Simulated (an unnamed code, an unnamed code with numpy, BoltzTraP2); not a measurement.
# Band extrema and thermoelectric coefficients of CdCl2, part 2 of 2

How do electrons and holes move in CdCl2? Find the band edges, their curvature and the transport coefficients against doping.

unnamed code; DFT PBEsol, scalar-relativistic, plane waves, PAW.

So far, gap on the ground-state mesh (eV): step 2 (a first look on a coarse mesh) 3.27; step 3 (relaxation) 3.62; step 4 (tight relaxation) 3.62; step 6 (effective masses) 3.62.

The database entry behind the starting cell has ideal inner coordinates that were not refined, so it need not match the best structure at ambient conditions.

## Step 8: The same bands in BoltzTraP2

BoltzTraP2 reads the same dense bands, as an independent check.

This step: DFT PBEsol, scalar-relativistic, plane waves, PAW; rigid bands, constant relaxation time (BoltzTraP2 26.3.1).

Started as:

```bash
> btp2 -vv -n 2 interpolate -m 5 -e -0.2 -E 0.2 boltztrap.boltztrap
> btp2 -vv -n 2 integrate interpolation.bt2 300:801:250
```

Elapsed: 12 s, on 2 threads of Intel Xeon Platinum 8259CL at 2.50GHz (Skylake/Cascade Lake), shared host; peak memory 0.78 GiB; 14 s of CPU time.

Resolved: 1.6 or more steps of the interpolation mesh to the thermal or Fermi wavevector, and some 400 points in the thermal shell; interpolated between the rows of .condtens and .halltens to the stated doping; y agrees with x. Transport, by row:

```tsv
T (K)	doping (cm^-3, + holes)	mu - E_VBM (eV)	S x (uV/K)	S z (uV/K)	sigma/tau x (1/(Ω m s))	sigma/tau z (1/(Ω m s))	kappa_e/tau x (W/(m K s))	kappa_e/tau z (W/(m K s))	R_H xyz, B along z (cm³/C)	resolved by the mesh
300	-1.00e21	4.317	-13.7	-8.9	4.84e19	2.86e19	3.41e14	2.04e14	-0.00615	yes
300	-3.00e20	3.981	-28	-27.9	1.84e19	1.31e19	1.31e14	9.20e13	-0.0208	yes
300	-1.00e20	3.803	-57	-55.9	6.86e18	5.06e18	4.70e13	3.44e13	-0.0621	yes
300	-3.00e19	3.699	-113.6	-112.2	2.12e18	1.61e18	1.36e13	1.02e13	-0.212	no
300	-1.00e19	3.645	-187.3	-187.4	7.28e17	5.53e17	4.30e12	3.20e12	-0.629	no
300	-1.00e18	3.573	-375	-376.4	7.40e16	5.58e16	4.12e11	3.04e11	-6.25	no
300	1.00e18	0.1908	864	866.5	1.07e16	7.60e15	4.19e10	2.81e10	4.13	yes
300	1.00e19	0.1312	665.7	668.2	1.08e17	7.60e16	4.22e11	2.84e11	0.413	yes
300	3.00e19	0.1027	571.1	573.5	3.22e17	2.28e17	1.27e12	8.53e11	0.137	yes
300	1.00e20	0.0713	467.4	469.7	1.08e18	7.61e17	4.22e12	2.85e12	0.0409	yes
300	3.00e20	0.042	372.8	374.6	3.23e18	2.29e18	1.27e13	8.61e12	0.0134	yes
300	1.00e21	0.0079	269.1	269.7	1.08e19	7.68e18	4.24e13	2.93e13	0.00383	yes
550	-1.00e21	4.311	-28	-14.6	4.73e19	2.79e19	6.25e14	3.46e14	-0.00625	yes
550	-3.00e20	3.974	-54.2	-50	1.81e19	1.28e19	2.31e14	1.59e14	-0.0209	yes
550	-1.00e20	3.792	-100.6	-97.5	6.70e18	4.91e18	7.82e13	5.66e13	-0.0626	yes
550	-3.00e19	3.677	-178	-175.1	2.08e18	1.56e18	2.28e13	1.66e13	-0.21	yes
550	-1.00e19	3.606	-262.7	-260.4	7.05e17	5.30e17	7.42e12	5.41e12	-0.631	yes
550	-1.00e18	3.488	-456.2	-454.4	7.11e16	5.35e16	7.30e11	5.33e11	-6.3	yes
550	1.00e18	0.3945	900.8	903	9.68e15	6.92e15	5.21e10	4.00e10	3.43	yes
550	1.00e19	0.2854	702.5	704.7	9.68e16	6.92e16	5.24e11	4.02e11	0.343	yes
550	3.00e19	0.2332	607.8	610	2.90e17	2.07e17	1.57e12	1.21e12	0.114	yes
550	1.00e20	0.1759	504	506.2	9.67e17	6.91e17	5.25e12	4.03e12	0.0342	yes
550	3.00e20	0.1231	409.1	411.3	2.90e18	2.07e18	1.58e13	1.21e13	0.0113	yes
550	1.00e21	0.0632	304.7	306.9	9.58e18	6.85e18	5.30e13	4.09e13	0.00334	yes
800	-1.00e21	4.301	-41.2	-20.8	4.66e19	2.70e19	8.88e14	4.57e14	-0.00631	yes
800	-3.00e20	3.964	-77.5	-70.6	1.78e19	1.24e19	3.16e14	2.08e14	-0.021	yes
800	-1.00e20	3.775	-136.1	-131.4	6.52e18	4.73e18	1.06e14	7.38e13	-0.0629	yes
800	-3.00e19	3.644	-222.8	-218.6	2.03e18	1.50e18	3.10e13	2.20e13	-0.21	yes
800	-1.00e19	3.553	-311.6	-307.7	6.84e17	5.08e17	1.02e13	7.26e12	-0.631	yes
800	-1.00e18	3.387	-507.3	-503.6	6.88e16	5.11e16	1.02e12	7.22e11	-6.31	yes
800	1.00e18	0.6075	918.3	923.1	8.59e15	6.23e15	5.67e10	4.62e10	3.25	yes
800	1.00e19	0.4488	719.9	724.8	8.59e16	6.23e16	5.71e11	4.64e11	0.325	yes
800	3.00e19	0.3729	625.2	630.1	2.58e17	1.87e17	1.72e12	1.39e12	0.108	yes
800	1.00e20	0.2897	521.4	526.3	8.58e17	6.23e17	5.72e12	4.64e12	0.0325	yes
800	3.00e20	0.2131	426.5	431.4	2.57e18	1.86e18	1.72e13	1.40e13	0.0108	yes
800	1.00e21	0.1273	322	327.1	8.48e18	6.17e18	5.77e13	4.68e13	0.00321	yes
```

Where its mesh resolves the carriers it lies within 2 µV/K of the own sums, in the mean over directions.

## Step 9: Transport again, with the gap or the interpolation changed

Another number of star functions tests whether the interpolation has settled.

This step: DFT PBEsol, scalar-relativistic, plane waves, PAW (unnamed code with numpy post-processing).

Mean of the diagonal. The Seebeck coefficient by n-type doping:

```tsv
n-type doping (cm^-3)	300 K (μV/K)	600 K (μV/K)	900 K (μV/K)
1.0e17	-575	-666	-720
1.0e18	-377	-468	-522
3.0e18	-285	-374	-428
1.0e19	-189	-274	-326
3.0e19	-114	-187	-236
1.0e20	-57.4	-107	-147
3.0e20	-28.8	-57.1	-83.5
1.0e21	-12.9	-25.5	-39
```

Mean of the diagonal. The Seebeck coefficient by p-type doping:

```tsv
p-type doping (cm^-3)	300 K (μV/K)	600 K (μV/K)	900 K (μV/K)
1.0e17	1064	1105	1124
1.0e18	866	906	925
3.0e18	771	812	830
1.0e19	667	708	727
3.0e19	573	613	632
1.0e20	469	509	528
3.0e20	374	414	433
1.0e21	270	310	329
```

Settings: bands on 18×18×18 points, 1322 star functions (2 a point), sums on 90×90×90; no shift of the gap.

For p-type 1e18 cm⁻³ at 900 K the Seebeck coefficient goes from 925 to 925 µV/K.

## Step 10: Results

```yaml
gap: 3.622 eV, indirect
valence_band_maximum: T
conduction_band_minimum: Γ
electron_masses_m: 0.366, 0.366, 0.476
hole_masses_along_100_from_the_top_branch_down_m: 10.4, 0.56
hole_masses_along_001_from_the_top_branch_down_m: 9.26, 9.26
seebeck_coefficient_at_300_k_n_type_1e19_cm_minus3_x_y_z: -190, -190, -189 µV/K
seebeck_coefficient_at_300_k_p_type_1e19_cm_minus3_x_y_z: 667, 667, 669 µV/K
```

CdCl2 has an indirect gap of 3.62 eV at this level, from T to Γ, with conductivity masses of 0.40 mₑ (from the curvature) for electrons and 2.9 mₑ (thermal average) for holes. The valence top is 2-fold degenerate, so holes have several branches whose masses depend on direction. At 1e20 cm⁻³ and 300 K the power factor over τ is larger for holes, by a factor of 10; equal relaxation times are assumed, which favours heavy bands. BoltzTraP2 and the finer own interpolation differ by 1 µV/K in the median over 9 shared points, 1 at most. Between 1e17 and 1e18 cm⁻³ the Seebeck coefficient of holes falls by 198 µV/K, the (k/e) ln 10 = 198 µV/K a decade of a non-degenerate gas. At 300 K and 1e18 cm⁻³ the holes give a Lorenz number of 1.28e-8 V²/K², against 1.86e-8 for one parabolic band: bands that are flat along one direction or narrow against kT pull it down (1.49e-8 in two dimensions). Holes in wide-gap halides tend to trap themselves and hop, and such crystals are hard to dope, so the p-type rows are formal. Semilocal functionals usually give gaps that are too small, and light masses that are too light along with them. Spin–orbit coupling is left out, which can shift and split bands of the heavier elements. If the crystal is layered, the relaxed spacing and all that follows from it lack the dispersion forces that bind the layers.

[Launcher and loader lines and one remark on files are left out of these logs.]

[Logs are printed without paths, hosts, clocks, repeated set-up lines and the standing remarks that a program may print on its own settings, such as how far it seeks lower states.]

[Hosts, paths, dates, database ids (printed as entryN), source tags and the programs' standing remarks are cut or masked in the printed files.]
